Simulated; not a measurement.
# CdS (Fm-3m): converging a phonon calculation

Aim: how dense must the meshes and how high the cutoff be for the phonons of CdS (Fm-3m)?

Program: an electronic-structure code. Level of theory: DFT LDA, scalar-relativistic, plane waves, PAW; PAW set soft_1. Results are calculated unless marked as measured.

## (1) The starting structure

Symmetry: Fm-3m, No. 225, cubic system. The conventional cell has a = 5.340 Å, b = 5.340 Å, c = 5.340 Å, α = 90.00°, β = 90.00°, γ = 90.00°. Nearest to Cd lie 6 S at 2.67 Å. Nearest to S lie 6 Cd at 2.67 Å. Farther neighbours and most contacts between anions are not listed.

Structure file:

```cif
data_structure
_symmetry_space_group_name_H-M 'P 1'
_symmetry_Int_Tables_number 1
_cell_length_a 3.7761
_cell_length_b 3.7761
_cell_length_c 3.7761
_cell_angle_alpha 60.000
_cell_angle_beta 60.000
_cell_angle_gamma 60.000
_cell_volume 38.07
loop_
_atom_site_label
_atom_site_type_symbol
_atom_site_fract_x
_atom_site_fract_y
_atom_site_fract_z
_atom_site_occupancy
Cd1 Cd 0.00000 0.00000 0.00000 1
S2 S 0.50000 0.50000 0.50000 1
```

## (2) Tight relaxation

Phonons need a cell at rest on their own settings, so the relaxation is repeated with tight tolerances on forces and stress on the k mesh and occupations of the first response run.

input.yaml

```yaml
crystal:
  lattice:
    - [0.0, 2.6700869172, 2.6700869172]
    - [2.6700869172, 0.0, 2.6700869172]
    - [2.6700869172, 2.6700869172, 0.0]
  atoms:
    - { symbol: Cd, position: [0.0, 0.0, 0.0] }
    - { symbol: S, position: [0.5, 0.5, 0.5] }
kpoints:
  mp_grid: { grid: [16, 16, 16] }
hamiltonian:
  xc: lda
  pseudopotentials: { kind: paw, paw: { folder: soft_1 }, xc_functional: pbe }
scf:
  occupations: { method: methfessel_paxton, width: 0.2 }
output:
  forces: true
  stress: true
  eigenvalues: true
relax:
  adjacent_minimum: "off"
  f_tol: 0.001
  max_steps: 60
  cell: { stress_tol: 0.01 }
```

Command:

```sh
> dft run input.yaml --threads 4 --pin off --max-ram 10240MiB --backend cpu --events-out ev --progress --plain --runs-dir out
```

Numbers of over 12 decimals in the logs are rounded to 6 here.

Output:

```text
Engine: dft, aarch64-unknown-linux-gnu
Pseudopotentials: kind: paw
Pseudopotential: Cd, paw, valence charge 20, recommended cutoff 420 eV (normal), soft_1/Cd.paw
Pseudopotential: S, paw, valence charge 6, recommended cutoff 420 eV (normal), soft_1/S.paw
Functional definition: SPW92
  exchange = slater_x
  correlation = pw_c
Crystal: 2 atoms, lattice volume = 38.072 Å³
[...]
--- Relaxed structure (2 steps of the walk, 2 accepted, 1 SCFs on fresh bases) ---
  F+E_penalty+E_count = -8988.55713224 eV   max|allowed force component| = 1.630e-29 eV/Å   (the final SCF, on the basis selected at the relaxed cell)
  cell:  # Å, volume = 38.0619 Å³
    - [0.0, 2.669851, 2.669851]
    - [2.669851, 0, 2.669851]
    - [2.669851, 2.669851, 0]
  atoms:
    - { symbol: Cd, position: [0, 0, 0] }
    - { symbol: S, position: [0.500000, 0.500000, 0.500000] }
[key lines of the parts left out:]
SCF converged after 5 iterations
Free energy (F): -8988.557132 eV
Fermi energy:    10.783941 eV
P = ⅓ Tr σ = 0.0072 GPa (0.072 kbar)
```

Wall time 3.7 s (4 threads of Arm Neoverse V2, shared host); peak memory 0.36 GiB.

Little changed from the start: no atom moved by 0.005 Å and no cell edge by 0.1 %.

Numbers from this step:

- pressure: 0.007229 GPa
- volume per atom: 19.03 Å³
- gap on the k-mesh: 0 eV

The forces vanish by symmetry and the pressure is 0.007 GPa, within the tolerances set. The cell now holds 19.03 Å³/atom.

## (3) Response at finite wavevector

Stability and thermal properties need the whole zone. Linear response on a 4×4×4 q mesh gives force constants as far as a supercell of that size would.

input.yaml, the sections that differ from step 2:

```yaml
crystal:
  lattice:
    - [0.0, 2.6698506486, 2.6698506486]
    - [2.6698506486, 0.0, 2.6698506486]
    - [2.6698506486, 2.6698506486, 0.0]
  atoms:
    - { symbol: Cd, position: [0.0, 0.0, 0.0] }
    - { symbol: S, position: [0.5, 0.5, 0.5] }
output:
  eigenvalues: true
phonons:
  method: dfpt
  qmesh: [4, 4, 4]
  temperatures: { t_max: 1000, t_step: 50 }
  qpath:
    path:
      - [[0.0, 0.0, 0.0], [0.5, 0.0, 0.5], [0.625, 0.25, 0.625]]
      - [[0.375, 0.375, 0.75], [0.0, 0.0, 0.0], [0.5, 0.5, 0.5], [0.5, 0.25, 0.75], [0.5, 0.0, 0.5]]
    npoints: 10
# kpoints, hamiltonian, scf: as in step 2
# relax: removed
```

Output:

```text
[...]
Crystal: 2 atoms, lattice volume = 38.062 Å³
Basis set: ecut = 420 eV, 725 PW (Γ), exchange–correlation on 54×54×54 points (8 copies of the dense FFT grid, shifted against one another)
Bands: 17, of which v1, the nominal top of the filled ones, is band 13 counted from 1 (12 counted from 0)
Symmetry: 48 space group operations
k-points: 145 of 4096
[...]
SCF iter   1: F=—  HF=-8988.607499 eV  |F-HF|=—  |Δ(HF+E_count)|=         —  Δρ=2.45e-2  dr2=1.71e-1  ethr=3.10e-3  ⟨swp⟩=6.3  Hψ=12601  notcnv=0
[...]
SCF iter   9: F=-8988.557133 eV  HF=-8988.557133 eV  |F-HF|=1.82e-12  |Δ(HF+E_count)|=  1.44e-10  S|Δr|=    0.00e0  Δρ=9.90e-8  dr2=2.86e-12  ethr=1.00e-12  ⟨swp⟩=5.1  Hψ=13025  notcnv=0
SCF 1 converged in 9 iterations: F = -8988.557133 eV  dr2 = 2.86e-12
[...]
SCF iter   4: F=-8988.557133 eV  HF=-8988.557133 eV  |F-HF|=5.46e-12  |Δ(HF+E_count)|=  1.82e-12  S|Δr|=    0.00e0  Δρ=1.42e-7  dr2=4.00e-12  ethr=1.00e-12  ⟨swp⟩=2.3  Hψ=5325  notcnv=0
SCF 2 converged in 4 iterations: F = -8988.557133 eV  dr2 = 4.00e-12
phonons: the bands overlap, so this run is a metal and interpolates without the dipole-dipole term. If the crystal is really an insulator or semiconductor, its LO-TO splitting is missing
NSCF: frozen V_eff on 145 k-points
[...]
DFPT response loops at q = (0, 0, 0) (fractional): preconditioner auto → Kerker (q_TF=auto, 2.560 Å⁻¹) (partly filled bands, converged f_vac=0.000); β = 1.00, the filter's whole step (`scf.mixing.beta` (0.50) is not read by the response loops under this deck's `scf.mixing.preconditioner`; to damp them name `kerker` or `kerker_dos`, under which they read `scf.mixing.beta`, and type it under 1.00, their step now; both keys bind the ground state too); Broyden in place of MSR1
[...]
SCF converged after 9 iterations
[...]
Free energy (F): -8988.557133 eV
[...]
Internal energy: -8988.559394 eV  (E = F + TS)
E sigma→0 (E₀):  -8988.557698 eV
Entropy (-TS):   0.002261 eV (1.131 meV/atom)
Fermi energy:    10.783940 eV
[...]
--- Band table (eV; the first three rows and the last of 145) ---
  k-point 0: bands = [... 9 lower, 2.8670, 9.7502, 9.7502, 9.7502, 11.6997, 19.8095, 19.8095, 19.8095]
  k-point 1: bands = [... 9 lower, 2.8761, 9.3399, 9.7825, 9.7825, 12.1061, 19.3277, 19.7807, 19.7807]
  k-point 2: bands = [... 9 lower, 2.9034, 8.5554, 9.8754, 9.8754, 12.8650, 18.5326, 19.4980, 19.4980]
  k-point 144: bands = [... 9 lower, 3.8298, 7.0433, 7.0433, 7.4388, 14.1876, 17.3348, 18.2425, 18.2425]
--- Phonons (Γ-DFPT): 2 representative perturbations + reference (Σ response iterations 6) ---
  ASR residual: 1.005e-4 → 0.000e0 eV/Å²; symmetrization residual: 6.928e-7 eV/Å²
  ASR residual per site (eV/Å²): 3.25e-5 1.01e-4
  Γ frequencies (cm⁻¹): 0.00 0.00 0.00 151.82 151.82 151.82
--- Phonons (arbitrary-q DFPT): 8 irreducible q on the 4×4×4 mesh ---
  q = [0.0000, 0.0000, 0.0000] (star 1, of the zone-centre solve; hermiticity 6.55e-7, symmetrization 4.00e-12): -0.00 0.00 0.00 151.82 151.82 151.82
  q = [0.0000, 0.0000, 0.2500] (star 8, 2 solved perturbations on 2176 of 4096 k-point pairs; hermiticity 8.86e-7, symmetrization 1.98e-12): 62.20 62.20 113.43 132.51 132.51 272.37
[...]
q = [0.0000, 0.2500, 0.2500] (star 6, 4 solved perturbations in 3616 linear systems a pass and spin channel, the states on 1160 of 4096 k-point pairs; hermiticity 7.97e-7, symmetrization 9.24e-13): 48.94 48.94 115.60 186.54 186.54 244.24
[...]
sum rule: each row above includes the acoustic sum rule's correction from the zone centre's row sums; it moved no ω² by more than (0.92 cm⁻¹)²
  mesh force constants: q→R imaginary residual 4.71e-18; ASR residual 1.005e-4 → 0.000e0 eV/Å²; symmetrization residual 2.665e-15 eV/Å²
  interpolated dispersion: 62 rows × 6 modes
  density of states and harmonic sums: on the 20×20×20 q-mesh, interpolated from the force constants of a 4×4×4 supercell (no non-analytic term)
  largest difference from the sums on the solved wave vectors: F 2.47e-2 eV, S 3.54e-5 and C_V 1.10e-5 eV/K
  zero-point energy: 0.052696 eV/cell   skipped modes (ω ≤ 0): 22, of them read as no rigid motion or as one in doubt: 19 (4.700e-2 modes/cell left out, lowest -71.71 cm⁻¹)   left out of the sums: 7.90e-3 of the cell's modes: C_V's classical limit lies that fraction below 3 k_B per atom; for a crystal, a wire or a layer, F and S can be off by more, and a phonons.interpolated_qmesh denser along its periods is the remedy for the sampling
```

Elapsed: 7.8 min, on 4 threads; peak memory 5.2 GiB.

In the SCF lines HF is the Harris–Foulkes energy and dr2 the Hartree energy of the density residual, in eV; the loop may stop once dr2 is under the threshold and the program's other checks hold. Hψ counts applications of the Hamiltonian.

Numbers from this step:

| Item | Value |
| --- | --- |
| sum-rule residual before enforcement | 1.01e-4 eV/Å² |
| lowest frequency on the path | -71.71 cm⁻¹ |
| point group | m-3m |
| highest frequency on the path or at a solved wavevector | 286.4 cm⁻¹ |
| highest optical mode at the zone centre (no LO-TO term) | 151.8 cm⁻¹ |
| lowest optical zone-centre mode | 151.8 cm⁻¹ |
| lowest mode on the q mesh (acoustic modes at Γ apart) | -71.71 cm⁻¹ |

Frequencies (cm⁻¹) solved at each irreducible wavevector; negative means imaginary. Frequencies by wavevector, by row:

```csv
q in reciprocal lattice units,star,mode 1,mode 2,mode 3,mode 4,mode 5,mode 6
0 0 0,1,0,0,0,151.8,151.8,151.8
0 0 0.25,8,62.2,62.2,113.4,132.5,132.5,272.4
0 0 -0.5,4,-71.7,-71.7,94.3,94.3,157.8,277.8
0 0.25 0.25,6,48.9,48.9,115.6,186.5,186.5,244.2
0 0.25 -0.5,24,73.9,86.8,117,163.6,196.7,266.4
0 0.25 -0.25,12,37.4,69.5,93.7,132.8,221.2,259.8
0 -0.5 -0.5,3,56.1,56.1,85.9,208.5,208.5,263.3
0.25 -0.5 -0.25,6,77.2,77.2,110,210.8,240.7,240.7
```

Interpolated from a 4×4×4 q mesh. Phonon branches along the path, in cm⁻¹:

```csv
point,branch 1,branch 2,branch 3,branch 4,branch 5,branch 6
Γ,0,0,0,152,152,152
halfway,49,49,116,186,186,244
X,56,56,86,208,208,263
halfway,64,75,84,202,222,261
U,77,80,102,175,244,252
jump to K,77,80,102,175,244,252
halfway,56,63,93,124,203,262
Γ,0,0,0,152,152,152
halfway,62,62,113,132,132,272
L,-72,-72,94,94,158,278
halfway,79,89,124,129,185,270
W,77,77,110,211,241,241
halfway,68,83,88,211,221,258
X,56,56,86,208,208,263
```

The phonon branches as a text plot (rows in cm⁻¹):

```
    279 |                                   **********
    264 |        ********    ****                     ***     ***
    249 |      **        ****    *         *             * ***
    234 |    **         **  *     **                     ****
    219 |              *     ***          *             *    **
    204 |   *    *******        *   *                  * ********
    189 |  *   **       **       *       *            *
    174 |   ***           *       **                    *
    160 | **                        **  **      ***  *
    145 |*                 *        ***** **  **   **  *
    130 |                   ***** **        **       **
    115 |      ***         **    *          **      *  *****
    100 |    **   **     **  ** *          *  ********      **
     85 |   *       ********   *  **                ****** ******
     70 |  *           **********   *     *  *       *   *******
     55 |      ********      ** ****     * ** *    *           **
     40 | * ***                   ****    *         *
     25 |  *                   *     *  **
     10 | *                          *  *
     -5 |*                            **
    -19 |                                      *
    -34 |
    -49 |                                         **
    -64 |                                       ***
         Γ           X  U|K            Γ         L        W     X
```

Symmetry leaves 8 wavevectors to solve. The lowest mode among them, the acoustic zeros apart, lies at q = (0, 0, -0.5) and is imaginary, 71.7i cm⁻¹, so the energy falls along it.

## (4) Another q mesh, q mesh 2×2×2

The q mesh is changed to 2×2×2, to see how far the force constants must reach.

input.yaml, as its differences from that of step 3:

```diff
@@ -19,3 +19,3 @@
   method: dfpt
-  qmesh: [4, 4, 4]
+  qmesh: [2, 2, 2]
   temperatures: { t_max: 1000, t_step: 50 }
```

Output:

```text
[...]
Crystal: 2 atoms, lattice volume = 38.062 Å³
Basis set: ecut = 420 eV, 725 PW (Γ), exchange–correlation on 54×54×54 points (8 copies of the dense FFT grid, shifted against one another)
Bands: 17, of which v1, the nominal top of the filled ones, is band 13 counted from 1 (12 counted from 0)
Symmetry: 48 space group operations
k-points: 145 of 4096
[...]
k-point 144: bands = [... 9 lower, 3.8298, 7.0433, 7.0433, 7.4388, 14.1876, 17.3348, 18.2425, 18.2425]
[...]
ASR residual: 1.005e-4 → 0.000e0 eV/Å²; symmetrization residual: 6.928e-7 eV/Å²
  ASR residual per site (eV/Å²): 3.25e-5 1.01e-4
  Γ frequencies (cm⁻¹): 0.00 0.00 0.00 151.82 151.82 151.82
--- Phonons (arbitrary-q DFPT): 3 irreducible q on the 2×2×2 mesh ---
[...]
interpolated dispersion: 62 rows × 6 modes
[...]
[key lines of the parts left out:]
SCF converged after 9 iterations
Free energy (F): -8988.557133 eV
Fermi energy:    10.783940 eV
```

Elapsed: 67 s, on 4 threads; peak memory 1.7 GiB.

## (5) Another q mesh, k-mesh 18×18×18, q mesh 3×3×3

The q mesh is changed to 3×3×3, to see how far the force constants must reach; the k mesh is 18×18×18, against 16×16×16 in the base run, so that the q mesh divides it.

input.yaml, as its differences from that of step 4:

```diff
@@ -9,3 +9,3 @@
 kpoints:
-  mp_grid: { grid: [16, 16, 16] }
+  mp_grid: { grid: [18, 18, 18] }
 hamiltonian:
@@ -19,3 +19,3 @@
   method: dfpt
-  qmesh: [2, 2, 2]
+  qmesh: [3, 3, 3]
   temperatures: { t_max: 1000, t_step: 50 }
```

Output:

```text
[...]
Crystal: 2 atoms, lattice volume = 38.062 Å³
Basis set: ecut = 420 eV, 725 PW (Γ), exchange–correlation on 54×54×54 points (8 copies of the dense FFT grid, shifted against one another)
Bands: 17, of which v1, the nominal top of the filled ones, is band 13 counted from 1 (12 counted from 0)
Symmetry: 48 space group operations
k-points: 195 of 5832
[...]
Γ frequencies (cm⁻¹): 0.00 0.00 0.00 151.85 151.85 151.85
--- Phonons (arbitrary-q DFPT): 4 irreducible q on the 3×3×3 mesh ---
[...]
interpolated dispersion: 62 rows × 6 modes
[...]
zero-point energy: 0.052602 eV/cell   skipped modes (ω ≤ 0): 3   left out of the sums: 5.40e-5 of the cell's modes: C_V's classical limit lies that fraction below 3 k_B per atom; for a crystal, a wire or a layer, F and S can be off by more, and a phonons.interpolated_qmesh denser along its periods is the remedy for the sampling
[key lines of the parts left out:]
SCF converged after 9 iterations
Free energy (F): -8988.557018 eV
Fermi energy:    10.773454 eV
```

Run time: 4.6 min. Hardware: 4 threads; peak memory 4 GiB; 18 min of CPU time.

## (6) Another q mesh, k-mesh 18×18×18, q mesh 6×6×6

The q mesh is changed to 6×6×6, to see how far the force constants must reach; the k mesh is 18×18×18, against 16×16×16 in the base run, so that the q mesh divides it.

input.yaml, as its differences from that of step 5:

```diff
@@ -19,3 +19,3 @@
   method: dfpt
-  qmesh: [3, 3, 3]
+  qmesh: [6, 6, 6]
   temperatures: { t_max: 1000, t_step: 50 }
```

Output:

```text
Engine: dft, aarch64-unknown-linux-gnu
Pseudopotentials: kind: paw
Pseudopotential: Cd, paw, valence charge 20, recommended cutoff 420 eV (normal), soft_1/Cd.paw
Pseudopotential: S, paw, valence charge 6, recommended cutoff 420 eV (normal), soft_1/S.paw
Functional definition: SPW92
  exchange = slater_x
  correlation = pw_c
Crystal: 2 atoms, lattice volume = 38.062 Å³
Basis set: ecut = 420 eV, 725 PW (Γ), exchange–correlation on 54×54×54 points (8 copies of the dense FFT grid, shifted against one another)
Bands: 17, of which v1, the nominal top of the filled ones, is band 13 counted from 1 (12 counted from 0)
Symmetry: 48 space group operations
k-points: 195 of 5832
Non-local potential: Cd, projectors of the file, l = 0: 3, l = 1: 2, l = 2: 2, l = 3: 1
Non-local potential: S, projectors of the file, l = 0: 2, l = 1: 2, l = 2: 1
PAW form: soft (Blöchl's): semilocal exchange-correlation on the pseudo side does not see the compensation charge
PAW frozen core: Cd, regenerated for the run's functional, and the local potential with it (the file was generated under x = pbe(κ = 0.804, μ = 0.219515), c = pbe(β = 0.066725))
PAW frozen core: S, regenerated for the run's functional, and the local potential with it (the file was generated under x = pbe(κ = 0.804, μ = 0.219515), c = pbe(β = 0.066725))
PAW one-centre angular grid: Cd, 590 points (default); XC on 64 Gauss nodes
PAW one-centre angular grid: S, 110 points (default); XC on 64 Gauss nodes
Initial density: superposition of atomic densities (chi_scale 0.1, normalization cell, long waves kept (reshape's long-wave potential 0.00 eV rms))
Initial wavefunctions: pseudopotential atomic-orbital guess
Functional: x = slater, c = lda
SCF iter   1: F=—  HF=-8988.607399 eV  |F-HF|=—  |Δ(HF+E_count)|=         —  Δρ=2.45e-2  dr2=1.71e-1  ethr=3.10e-3  ⟨swp⟩=6.4  Hψ=16981  notcnv=0
preconditioner: auto → none  [insulator: Δε(μ)=0.223 eV  Ē_g=12.801 eV  σ=0.200 eV  W_gap=0.77  n_scr=14 (ndim 8)  ℏωp=25.5 eV  f_vac=0.000  D(μ)=0.17/eV (n_scr^D=0)  ε∞_Penn≈5.0]
SCF iter   2: F=—  HF=-8988.558169 eV  |F-HF|=—  |Δ(HF+E_count)|=   4.92e-2  S|Δr|=    0.00e0  Δρ=9.68e-3  dr2=1.54e-2  ethr=6.57e-4  ⟨swp⟩=2.7  Hψ=6730  notcnv=0
SCF iter   3: F=—  HF=-8988.557097 eV  |F-HF|=—  |Δ(HF+E_count)|=   1.07e-3  S|Δr|=    0.00e0  Δρ=3.85e-3  dr2=2.44e-3  ethr=5.94e-5  ⟨swp⟩=1.1  Hψ=3327  notcnv=0
SCF iter   4: F=—  HF=-8988.557028 eV  |F-HF|=—  |Δ(HF+E_count)|=   6.81e-5  S|Δr|=    0.00e0  Δρ=2.14e-4  dr2=1.67e-5  ethr=9.39e-6  ⟨swp⟩=1.5  Hψ=3460  notcnv=0
SCF iter   5: F=—  HF=-8988.557022 eV  |F-HF|=—  |Δ(HF+E_count)|=   6.45e-6  S|Δr|=    0.00e0  Δρ=1.24e-4  dr2=3.98e-6  ethr=6.42e-8  ⟨swp⟩=3.0  Hψ=7083  notcnv=0
SCF iter   6: F=—  HF=-8988.557025 eV  |F-HF|=—  |Δ(HF+E_count)|=   3.32e-6  S|Δr|=    0.00e0  Δρ=5.24e-5  dr2=6.92e-7  ethr=1.53e-8  ⟨swp⟩=2.1  Hψ=4894  notcnv=0
SCF iter   7: F=—  HF=-8988.557018 eV  |F-HF|=—  |Δ(HF+E_count)|=   7.33e-6  S|Δr|=    0.00e0  Δρ=1.26e-5  dr2=4.01e-8  ethr=2.66e-9  ⟨swp⟩=2.4  Hψ=5415  notcnv=0
SCF iter   8: F=—  HF=-8988.557018 eV  |F-HF|=—  |Δ(HF+E_count)|=   9.98e-9  S|Δr|=    0.00e0  Δρ=1.39e-6  dr2=4.66e-10  ethr=1.54e-10  ⟨swp⟩=2.0  Hψ=4942  notcnv=0
SCF iter   9: F=-8988.557018 eV  HF=-8988.557018 eV  |F-HF|=1.82e-12  |Δ(HF+E_count)|=  1.33e-10  S|Δr|=    0.00e0  Δρ=9.28e-8  dr2=2.47e-12  ethr=1.00e-12  ⟨swp⟩=5.1  Hψ=17474  notcnv=0
SCF 1 converged in 9 iterations: F = -8988.557018 eV  dr2 = 2.47e-12
[...]
eigensolver tolerance schedule: the retry pair's looser diagonalisation over-reported the residual by 260863.85 of it (diagonalisation noise at an unbounded share of the residual, at the tolerance the schedule requests for it); recorded, not acted on — ethr = c·dr2/N_el stays at c = 1.0e-1
[...]
SCF 2 converged in 3 iterations: F = -8988.557018 eV  dr2 = 9.55e-12
phonons: the bands overlap, so this run is a metal and interpolates without the dipole-dipole term. If the crystal is really an insulator or semiconductor, its LO-TO splitting is missing
NSCF: frozen V_eff on 195 k-points
NSCF: frozen V_eff on 480 k-points
DFPT response loops at q = (0, 0, 0) (fractional): preconditioner auto → Kerker (q_TF=auto, 2.560 Å⁻¹) (partly filled bands, converged f_vac=0.000); β = 1.00, the filter's whole step (`scf.mixing.beta` (0.50) is not read by the response loops under this deck's `scf.mixing.preconditioner`; to damp them name `kerker` or `kerker_dos`, under which they read `scf.mixing.beta`, and type it under 1.00, their step now; both keys bind the ground state too); Broyden in place of MSR1
NSCF: frozen V_eff on 6156 k-points
DFPT response loops at q = (0, 0, 0.166667) (fractional): mixed as the last ones told, above
NSCF: frozen V_eff on 6156 k-points
DFPT response loops at q = (0, 0, 0.333333) (fractional): mixed as the last ones told, above
NSCF: frozen V_eff on 3100 k-points
DFPT response loops at q = (0, 0, -0.5) (fractional): mixed as the last ones told, above
NSCF: frozen V_eff on 3258 k-points
DFPT response loops at q = (0, 0.166667, 0.166667) (fractional): mixed as the last ones told, above
NSCF: frozen V_eff on 11664 k-points
DFPT response loops at q = (0, 0.166667, 0.333333) (fractional): mixed as the last ones told, above
NSCF: frozen V_eff on 11664 k-points
DFPT response loops at q = (0, 0.166667, -0.5) (fractional): mixed as the last ones told, above
NSCF: frozen V_eff on 11664 k-points
DFPT response loops at q = (0, 0.166667, -0.333333) (fractional): mixed as the last ones told, above
NSCF: frozen V_eff on 6156 k-points
DFPT response loops at q = (0, 0.166667, -0.166667) (fractional): mixed as the last ones told, above
NSCF: frozen V_eff on 3258 k-points
DFPT response loops at q = (0, 0.333333, 0.333333) (fractional): mixed as the last ones told, above
NSCF: frozen V_eff on 11664 k-points
DFPT response loops at q = (0, 0.333333, -0.5) (fractional): mixed as the last ones told, above
```

The job ended after 20 min (4 threads; peak memory 6.6 GiB).

The run was cut off at the time limit after its SCF cycle had converged; no result of it is taken.

The program's message: “Warning:”

[end of part 1 of 3]

[Logs are printed without paths, hosts, clocks, repeated set-up lines and the standing remarks that a program may print on its own settings, such as how far it seeks lower states.]

[Hosts, paths, dates, database ids (printed as entryN), source tags and the programs' standing remarks are cut or masked in the printed files.]
